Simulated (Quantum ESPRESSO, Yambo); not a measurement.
# Excitons of RbCl (Pm-3m): kernels and approximations, part 2 of 3

Wanted: excitons and ε₂ of RbCl (Pm-3m), with cost.

Quantum ESPRESSO 7.5 and Yambo 5.3.0; LDA and many-body steps on it, plane waves. Known limits of the many-body steps: not at the basis limit; no spin-orbit coupling; coarse k mesh; bindings not settled in the k mesh.

So far. Step 4 (Screening and self-energy, 4×4×4 mesh, 146 bands …): The gap on the mesh goes from 4.52 eV to 7.62 eV, a correction of +3.10 eV. Step 5 (Excitons): The lowest state lies at 6.761 eV, 0.954 eV under the direct gap.

## 6. Levels from G0W0

This step: Bethe-Salpeter equation on LDA with G0W0 levels, plane waves, norm-conserving pseudopotentials.

bse4.in reads:

```
optics
bss
bse
em1s
dipoles
rim_cut
RandQpts= 1000000
RandGvec= 1 RL
Chimod= "HARTREE"
BSKmod= "SEX"
BSEmod= "resonant"
BSSmod= "d"
BSENGexx= 30 Ry
BSENGBlk= 6 Ry
% BSEQptR
 1 | 1 |
%
% BSEBands
 6 | 14 |
%
% BEnRange
 0 | 11 | eV
%
% BDmRange
 0.1 | 0.1 | eV
%
BEnSteps= 111
% BLongDir
 1 | 0 | 0 |
%
% BndsRnXs
 1 | 72 |
%
NGsBlkXs= 6 Ry
% LongDrXs
 1 | 1 | 1 |
%
KfnQPdb= "E < ./gw1/ndb.QP"
WRbsWF
```

Run with:

```console
> OMP_NUM_THREADS=1 mpirun -n 4 yambo -F bse4.in -J bse4,bse3_W -C bse4 > bse4.log
```

The program printed:

```text
 Yambo, version 5.3.0

 [02] CORE Variables Setup
 =========================

  [... cell, symmetries and grids as in the set-up ...]

  [02.05] Energies & Occupations
  ==============================

  [X] === General ===
  [X] Electronic Temperature                        :  0.000000  0.000000 [eV K]
  [X] Bosonic    Temperature                        :  0.000000  0.000000 [eV K]
  [X] Finite Temperature mode                       : no
  [X] El. density                                   :  0.26240E+24 [cm-3]
  [X] Fermi Level                                   :  2.403664 [eV]

  [X] === Gaps and Widths ===
  [X] Conduction Band Min                           :  4.523523 [eV]
  [X] Valence Band Max                              :  0.000000 [eV]
  [X] Filled Bands                                  :   8
  [X] Empty Bands                                   :    9  146
  [X] Direct Gap                                    :  4.620108 [eV]
  [X] Direct Gap localized at k                     :  1
  [X] Indirect Gap                                  :  4.523523 [eV]
  [X] Indirect Gap between kpts                     :   6   1
  [X] Last valence band width                       :  1.274459 [eV]
  [X] 1st conduction band width                     :  4.785689 [eV]

 [03] Transferred momenta grid and indexing
 ==========================================

 IBZ Q-points                                      :  10
 BZ  Q-points                                      :   64

 K/Q-points units:
 rlu = crystal or reduced units; cc = cartesian coordinates; iku = interal k-units

 Q [ 1]         [rlu]:  0.000000  0.000000  0.000000
 Q [ 2]         [rlu]:  0.000000  0.000000  0.250000
 Q [ 3]         [rlu]:  0.000000  0.000000 -0.500000
[...]
[K+QP] Fermi Level                                : -1.950836 [eV]

  [K+QP] === Gaps and Widths ===
  [K+QP] Conduction Band Min                        :  7.619461 [eV]
  [K+QP] Valence Band Max                           :  0.000000 [eV]
  [K+QP] Filled Bands                               :   8
  [K+QP] Empty Bands                                :    9  146
  [K+QP] Direct Gap                                 :  7.713723 [eV]
  [K+QP] Direct Gap localized at k                  :  1
  [K+QP] Indirect Gap                               :  7.619461 [eV]
  [K+QP] Indirect Gap between kpts                  :   6   1
  [K+QP] Last valence band width                    :  1.194912 [eV]
  [K+QP] 1st conduction band width                  :  5.045671 [eV]

  [coarse-grid] Minimum Bare Gap        [ev]:  4.523523
  [coarse-grid] Minimum Gap Correction  [ev]:  3.095938

  Eqp @ K [ 1]
  -24.48251 -12.32566  -8.39060  -8.39060  -8.39060  -0.09431  -0.09427  -0.09426
    7.61946   9.24424   9.24424  14.79405  14.79302  14.79441  17.64093  17.64093
  Eqp @ K [ 2]
  -24.41033 -12.28398  -8.45982  -8.30015  -8.30015  -0.89900  -0.14954  -0.14956
[...]
Eqp @ K [ 3]
[...]
Eqp @ K [ 8]
[...]
Eqp @ K [ 9]
[...]
10.52754  11.43857  12.24297  12.24512  14.16637  14.14267  16.66847  16.74503
   12.66513  12.66408  12.66487  13.01573  13.01516  13.00902  16.87636  16.87636

 [06] Dipoles
 ============

  [06.01] Setup: observables and procedures
  =========================================

  [WARNING] [r,Vnl^pseudo] included in position and velocity dipoles.

  [WARNING] In case H contains other non local terms, these are neglected

 [07] Static Dielectric Matrix
 =============================

    [08.01.05.02] Main kernel loop
    ==============================

    [08.01.05.03] Wave-Function Phases
    ==================================

    [BSE] WF phases found       :  39.74537 [o/o]

   [08.01.06] BSE solver(s) @q1
   ============================

   [08.01.07] Diago Solver @q1
   ===========================

 [11] Game Over & Game summary
```

This step gave:

| Property | Result |
| --- | --- |
| transitions in the window | 1152 |
| direct gap of the transition levels | 7.714 eV |
| lowest state | 6.765 eV |
| first strong exciton (over a fiftieth of the strongest listed) | 6.765 eV |
| binding of the lowest state below the direct gap | 0.9486 eV |
| Coulomb term of one mesh cell | 0.9933 eV |

The binding is 0.96 times the screened Coulomb term of one mesh cell (0.99 eV), so it is not shown settled.

The lowest state lies at 6.765 eV, 0.949 eV under the direct gap.

The ε₂ has structure finer than the step of the table below, so its rows give means over 0.5 eV, whole bins alone (the curve runs from 0 to 11 eV). Peaks (eV: height): BSE 6.80: 4.10, 7.90: 10.1, 9.00: 5.48; no electron-hole interaction 7.70: 1.16, 9.10: 2.52, 10.00: 4.55, 10.70: 4.87.

Field along x; broadening 0.1 eV; transition window only. Limits: finite bands, cutoff and mesh; no spin-orbit coupling; coarse k mesh; exciton not shown settled in the k mesh. ε₂ against photon energy; means over each step:

```tsv
photon energy (eV)	BSE	no electron-hole interaction
0.5	0.00689	0.00451
1.0	0.00782	0.00497
1.5	0.00895	0.00552
2.0	0.0104	0.00616
2.5	0.0122	0.00692
3.0	0.0146	0.00785
3.5	0.0178	0.00898
4.0	0.0224	0.0104
4.5	0.0294	0.0122
5.0	0.0411	0.0147
5.5	0.0649	0.0181
6.0	0.138	0.0233
6.5	1.20	0.0325
7.0	1.50	0.0576
7.5	1.16	0.414
8.0	4.79	0.322
8.5	2.21	0.180
9.0	3.95	1.25
9.5	1.78	1.45
10.0	1.42	3.50
10.5	2.20	3.58
```

## 7. Triplet (no exchange term)

This step: Bethe-Salpeter equation on LDA with a scissors shift, plane waves, norm-conserving pseudopotentials.

bse5.in, as its differences from bse4.in of step 6:

```diff
@@ -12,3 +12,3 @@
 BSSmod= "d"
-BSENGexx= 30 Ry
+BSENGexx= 1 RL
 BSENGBlk= 6 Ry
@@ -37,3 +37,5 @@
 %
-KfnQPdb= "E < ./gw1/ndb.QP"
+% KfnQP_E
+ 3.094 | 1.0 | 1.0 |
+%
 WRbsWF
```

Run with:

```console
> OMP_NUM_THREADS=1 mpirun -n 4 yambo -F bse5.in -J bse5,bse3_W -C bse5 > bse5.log
```

The program printed:

```text
 Yambo, version 5.3.0

 [02] CORE Variables Setup
 =========================

  [... cell, symmetries and grids as in the set-up ...]

  [02.05] Energies & Occupations
  ==============================

  [X] === General ===
  [X] Electronic Temperature                        :  0.000000  0.000000 [eV K]
  [X] Bosonic    Temperature                        :  0.000000  0.000000 [eV K]
  [X] Finite Temperature mode                       : no
  [X] El. density                                   :  0.26240E+24 [cm-3]
  [X] Fermi Level                                   :  2.403664 [eV]

  [X] === Gaps and Widths ===
  [X] Conduction Band Min                           :  4.523523 [eV]
  [X] Valence Band Max                              :  0.000000 [eV]
  [X] Filled Bands                                  :   8
  [X] Empty Bands                                   :    9  146
  [X] Direct Gap                                    :  4.620108 [eV]
  [X] Direct Gap localized at k                     :  1
  [X] Indirect Gap                                  :  4.523523 [eV]
  [X] Indirect Gap between kpts                     :   6   1
  [X] Last valence band width                       :  1.274459 [eV]
  [X] 1st conduction band width                     :  4.785689 [eV]

 [03] Transferred momenta grid and indexing
 ==========================================

 IBZ Q-points                                      :  10
 BZ  Q-points                                      :   64

 K/Q-points units:
 rlu = crystal or reduced units; cc = cartesian coordinates; iku = interal k-units

 Q [ 1]         [rlu]:  0.000000  0.000000  0.000000
 Q [ 2]         [rlu]:  0.000000  0.000000  0.250000
 Q [ 3]         [rlu]:  0.000000  0.000000 -0.500000
[...]
[K+QP] Fermi Level                                :  0.000000 [eV]

  [K+QP] === Gaps and Widths ===
  [K+QP] Conduction Band Min                        :  7.617523 [eV]
  [K+QP] Valence Band Max                           :  0.000000 [eV]
  [K+QP] Filled Bands                               :   8
  [K+QP] Empty Bands                                :    9  146
  [K+QP] Direct Gap                                 :  7.714108 [eV]
  [K+QP] Direct Gap localized at k                  :  1
  [K+QP] Indirect Gap                               :  7.617523 [eV]
  [K+QP] Indirect Gap between kpts                  :   6   1
  [K+QP] Last valence band width                    :  1.274459 [eV]
  [K+QP] 1st conduction band width                  :  4.785689 [eV]

  [coarse-grid] Minimum Bare Gap        [ev]:  4.523523
  [coarse-grid] Minimum Gap Correction  [ev]:  3.094000

  Eqp @ K [ 1]
  -24.48479 -12.32794  -8.39288  -8.39288  -8.39288  -0.09658  -0.09658  -0.09658
    7.61752   9.02170   9.02170  13.92338  13.92338  13.92338  16.76989  16.76989
  Eqp @ K [ 2]
  -24.46620 -12.33985  -8.51570  -8.35602  -8.35602  -0.95487  -0.15351  -0.15351
[...]
Eqp @ K [ 3]
[...]
Eqp @ K [ 8]
[...]
Eqp @ K [ 9]
[...]
10.29802  11.15142  11.80666  11.80666  13.78384  13.78384  16.30965  16.38620
   12.40321  12.40321  12.40321  12.62742  12.62742  12.62742  16.49476  16.49476

 [06] Dipoles
 ============

  [06.01] Setup: observables and procedures
  =========================================

  [WARNING] [r,Vnl^pseudo] included in position and velocity dipoles.

  [WARNING] In case H contains other non local terms, these are neglected

 [07] Static Dielectric Matrix
 =============================

    [08.01.05.02] Main kernel loop
    ==============================

    [08.01.05.03] Wave-Function Phases
    ==================================

    [BSE] WF phases found       :  39.74537 [o/o]

   [08.01.06] BSE solver(s) @q1
   ============================

   [08.01.07] Diago Solver @q1
   ===========================

 [11] Game Over & Game summary
```

The lowest triplet lies at 6.701 eV; without spin-orbit coupling triplets are dark, so no spectrum is read.

## 8. Beyond Tamm-Dancoff

bse6.in, as its differences from bse5.in of step 7:

```diff
@@ -10,5 +10,5 @@
 BSKmod= "SEX"
-BSEmod= "resonant"
+BSEmod= "coupling"
 BSSmod= "d"
-BSENGexx= 1 RL
+BSENGexx= 30 Ry
 BSENGBlk= 6 Ry
```

Run with:

```console
> OMP_NUM_THREADS=1 mpirun -n 4 yambo -F bse6.in -J bse6,bse3_W -C bse6 > bse6.log
```

The program printed:

```text
 Yambo, version 5.3.0

 [02] CORE Variables Setup
 =========================

  [... cell, symmetries and grids as in the set-up ...]

  [02.05] Energies & Occupations
  ==============================

  [X] === General ===
  [X] Electronic Temperature                        :  0.000000  0.000000 [eV K]
  [X] Bosonic    Temperature                        :  0.000000  0.000000 [eV K]
  [X] Finite Temperature mode                       : no
  [X] El. density                                   :  0.26240E+24 [cm-3]
[...]
=========================================

  [WARNING] [r,Vnl^pseudo] included in position and velocity dipoles.

  [WARNING] In case H contains other non local terms, these are neglected

 [07] Static Dielectric Matrix
 =============================

    [08.01.05.02] Main kernel loop
    ==============================

    [08.01.05.03] Wave-Function Phases
    ==================================

    [BSE] WF phases found       :  39.74537 [o/o]

   [08.01.06] BSE solver(s) @q1
   ============================

   [08.01.07] Diago Solver @q1
   ===========================

   [WARNING] Parallel non-herm diag not yet implemented. Switching to LK

 [11] Game Over & Game summary
```

This step gave:

* transitions in the window: 1152
* direct gap of the transition levels: 7.714 eV
* lowest state: 6.759 eV
* first strong exciton (over a fiftieth of the strongest listed): 6.759 eV
* binding of the lowest state below the direct gap: 0.9547 eV
* Coulomb term of one mesh cell: 0.9933 eV

The binding is 0.96 times the screened Coulomb term of one mesh cell (0.99 eV), so it is not shown settled.

The lowest state lies at 6.759 eV, 0.955 eV under the direct gap.

The ε₂ has structure finer than the step of the table below, so its rows give means over 0.25 eV, whole bins alone (the curve runs from 0 to 11 eV). Peaks (eV: height): BSE 6.800: 4.18, 7.800: 9.82, 8.800: 5.31, 10.500: 3.85; no electron-hole interaction 7.700: 1.16, 9.100: 3.05, 9.700: 4.04, 10.500: 4.82.

Field along x; broadening 0.1 eV; transition window only. Limits: finite bands, cutoff and mesh; no spin-orbit coupling; coarse k mesh; exciton not shown settled in the k mesh. Table of ε₂ by photon energy; means over each step:

```tsv
photon energy (eV)	BSE	no electron-hole interaction
0.25	7.0e-4	4.0e-4
0.50	0.00141	8.0e-4
0.75	0.00214	0.00120
1.00	0.00289	0.00162
1.25	0.00368	0.00204
1.50	0.00451	0.00248
1.75	0.00540	0.00294
2.00	0.00636	0.00342
2.25	0.00741	0.00392
2.50	0.00857	0.00446
2.75	0.00987	0.00504
3.00	0.0113	0.00566
3.25	0.0130	0.00633
3.50	0.0150	0.00707
3.75	0.0173	0.00787
4.00	0.0200	0.00877
4.25	0.0234	0.00977
4.50	0.0276	0.0109
4.75	0.0330	0.0122
5.00	0.0402	0.0137
5.25	0.0502	0.0154
5.50	0.0653	0.0175
5.75	0.0899	0.0200
6.00	0.138	0.0232
6.25	0.261	0.0273
6.50	0.937	0.0329
6.75	3.20	0.0415
7.00	1.19	0.0570
7.25	0.606	0.0966
7.50	1.29	0.336
7.75	6.40	0.786
8.00	4.73	0.245
8.25	1.37	0.152
8.50	2.43	0.192
8.75	4.47	0.380
9.00	2.26	1.62
9.25	1.83	1.77
9.50	1.58	2.13
9.75	1.20	3.61
10.00	2.25	3.71
10.25	2.38	3.90
10.50	3.09	3.81
10.75	2.43	1.82
```

## 9. Finite momentum (q 2)

bse7.in, as its differences from bse6.in of step 8:

```diff
@@ -10,3 +10,3 @@
 BSKmod= "SEX"
-BSEmod= "coupling"
+BSEmod= "resonant"
 BSSmod= "d"
@@ -15,3 +15,3 @@
 % BSEQptR
- 1 | 1 |
+ 2 | 2 |
 %
```

Run with:

```console
> OMP_NUM_THREADS=1 mpirun -n 4 yambo -F bse7.in -J bse7,bse3_W -C bse7 > bse7.log
```

The program printed:

```text
 Yambo, version 5.3.0

 [02] CORE Variables Setup
 =========================

  [... cell, symmetries and grids as in the set-up ...]

  [02.05] Energies & Occupations
  ==============================

  [X] === General ===
  [X] Electronic Temperature                        :  0.000000  0.000000 [eV K]
  [X] Bosonic    Temperature                        :  0.000000  0.000000 [eV K]
  [X] Finite Temperature mode                       : no
  [X] El. density                                   :  0.26240E+24 [cm-3]
[...]
[06] Dipoles
 ============

  [06.01] Setup: observables and procedures
  =========================================

  [WARNING] [r,Vnl^pseudo] included in position and velocity dipoles.

  [WARNING] In case H contains other non local terms, these are neglected

 [07] Static Dielectric Matrix
 =============================

    [08.01.05.02] Main kernel loop
    ==============================

    [08.01.05.03] Wave-Function Phases
    ==================================

    [BSE] WF phases found       :  39.74537 [o/o]

   [08.01.06] BSE solver(s) @q2
   ============================

   [08.01.07] Diago Solver @q2
   ===========================

 [11] Game Over & Game summary
```

Numbers from this step:

```yaml
transitions_in_the_window: 1152
lowest_state: 6.808 eV
first_strong_exciton_over_a_fiftieth_of_the_strongest_listed: 7.529 eV
```

The lowest state lies at 6.808 eV.

## 10. Finite momentum (q 3)

bse8.in, as its differences from bse7.in of step 9:

```diff
@@ -15,3 +15,3 @@
 % BSEQptR
- 2 | 2 |
+ 3 | 3 |
 %
```

Run with:

```console
> OMP_NUM_THREADS=1 mpirun -n 4 yambo -F bse8.in -J bse8,bse3_W -C bse8 > bse8.log
```

The program printed:

```text
 Yambo, version 5.3.0

 [02] CORE Variables Setup
 =========================

  [... cell, symmetries and grids as in the set-up ...]

  [02.05] Energies & Occupations
  ==============================

  [X] === General ===
  [X] Electronic Temperature                        :  0.000000  0.000000 [eV K]
  [X] Bosonic    Temperature                        :  0.000000  0.000000 [eV K]
  [X] Finite Temperature mode                       : no
  [X] El. density                                   :  0.26240E+24 [cm-3]
[...]
[06] Dipoles
 ============

  [06.01] Setup: observables and procedures
  =========================================

  [WARNING] [r,Vnl^pseudo] included in position and velocity dipoles.

  [WARNING] In case H contains other non local terms, these are neglected

 [07] Static Dielectric Matrix
 =============================

    [08.01.05.02] Main kernel loop
    ==============================

    [08.01.05.03] Wave-Function Phases
    ==================================

    [BSE] WF phases found       :  39.74537 [o/o]

   [08.01.06] BSE solver(s) @q3
   ============================

   [08.01.07] Diago Solver @q3
   ===========================

 [11] Game Over & Game summary
```

This step gave:

```
transitions in the window                                      : 1152
lowest state                                                   : 6.857 eV
first strong exciton (over a fiftieth of the strongest listed) : 8.161 eV
```

The lowest state lies at 6.857 eV.

The ε₂ has structure finer than the step of the table below, so its rows give means over 0.25 eV, whole bins alone (the curve runs from 0 to 11 eV). Peaks (eV: height): BSE 8.200: 1.52, 8.900: 1.58, 9.600: 2.37, 10.900: 3.00; no electron-hole interaction 10.700: 1.88.

Longitudinal response along q; broadening 0.1 eV; transition window only; momentum transfer q number 3. Limits: finite bands, cutoff and mesh; no spin-orbit coupling; coarse k mesh; exciton not shown settled in the k mesh. ε₂ against photon energy; means over each step:

```tsv
photon energy (eV)	BSE	no electron-hole interaction
0.25	0.00293	0.00236
0.50	0.00308	0.00246
0.75	0.00324	0.00258
1.00	0.00342	0.00270
1.25	0.00361	0.00283
1.50	0.00381	0.00297
1.75	0.00404	0.00312
2.00	0.00429	0.00328
2.25	0.00456	0.00345
2.50	0.00485	0.00364
2.75	0.00518	0.00385
3.00	0.00555	0.00407
3.25	0.00596	0.00431
3.50	0.00641	0.00458
3.75	0.00693	0.00487
4.00	0.00751	0.00520
4.25	0.00818	0.00555
4.50	0.00895	0.00595
4.75	0.00983	0.00639
5.00	0.0109	0.00689
5.25	0.0121	0.00745
5.50	0.0136	0.00808
5.75	0.0154	0.00880
6.00	0.0177	0.00962
6.25	0.0206	0.0106
6.50	0.0245	0.0117
6.75	0.0298	0.0130
7.00	0.0379	0.0146
7.25	0.0511	0.0165
7.50	0.0779	0.0188
7.75	0.156	0.0217
8.00	0.677	0.0256
8.25	1.04	0.0308
8.50	0.627	0.0387
8.75	1.24	0.0524
9.00	1.14	0.0974
9.25	1.03	0.201
9.50	1.92	0.263
9.75	1.79	0.448
10.00	1.43	0.891
10.25	1.53	1.10
10.50	2.03	1.67
10.75	2.64	1.74
```

## 11. RPA with local fields (no direct term)

bse9.in reads:

```
optics
bss
bse
em1s
dipoles
rim_cut
RandQpts= 1000000
RandGvec= 1 RL
Chimod= "HARTREE"
BSKmod= "HARTREE"
BSEmod= "resonant"
BSSmod= "h"
BSENGexx= 30 Ry
BSENGBlk= 6 Ry
% BSEQptR
 1 | 1 |
%
% BSEBands
 6 | 14 |
%
% BEnRange
 0 | 13 | eV
%
% BDmRange
 0.1 | 0.1 | eV
%
BEnSteps= 131
% BLongDir
 1 | 0 | 0 |
%
% BndsRnXs
 1 | 72 |
%
NGsBlkXs= 6 Ry
% LongDrXs
 1 | 1 | 1 |
%
% KfnQP_E
 3.094 | 1.0 | 1.0 |
%
BSHayTrs= -0.02
```

Run with:

```console
> OMP_NUM_THREADS=1 mpirun -n 4 yambo -F bse9.in -J bse9,bse3_W -C bse9 > bse9.log
```

The program printed:

```text
 Yambo, version 5.3.0

 [02] CORE Variables Setup
 =========================

  [... cell, symmetries and grids as in the set-up ...]

  [02.05] Energies & Occupations
  ==============================

  [X] === General ===
  [X] Electronic Temperature                        :  0.000000  0.000000 [eV K]
  [X] Bosonic    Temperature                        :  0.000000  0.000000 [eV K]
  [X] Finite Temperature mode                       : no
  [X] El. density                                   :  0.26240E+24 [cm-3]
[...]
===========================

  [08.02] BSE solver(s) @q1
  =========================

  [08.03] Haydock Solver in the optics basis @q1 using the hermitian scheme
  =========================================================================

  Accuracy (requested)      : -0.020000 [o/o]

  [WARNING] [EPS_extend] Possible inaccuracy in the EPS prolungation

  [WARNING] [EPS_extend] Possible inaccuracy in the EPS prolungation

  [WARNING] [EPS_extend] Possible inaccuracy in the EPS prolungation

  [WARNING] [EPS_extend] Possible inaccuracy in the EPS prolungation

  [WARNING] [EPS_extend] Possible inaccuracy in the EPS prolungation
  Iterations                :   56

 [11] Game Over & Game summary
```

Numbers from this step:

```
transitions in the window           : 1152
direct gap of the transition levels : 7.714 eV
```

[end of part 2 of 3]

[Paths, hosts, dates, memory and timing lines, banners, echoed tables and standing remarks are left out of the program output.]

[Logs are printed without paths, hosts, clocks, repeated set-up lines and the standing remarks that a program may print on its own settings, such as how far it seeks lower states.]

[Runs of the session that timed out or met a known fault of the program may be left out.]

[Hosts, paths, dates, database ids (printed as entryN), source tags and the programs' standing remarks are cut or masked in the printed files.]
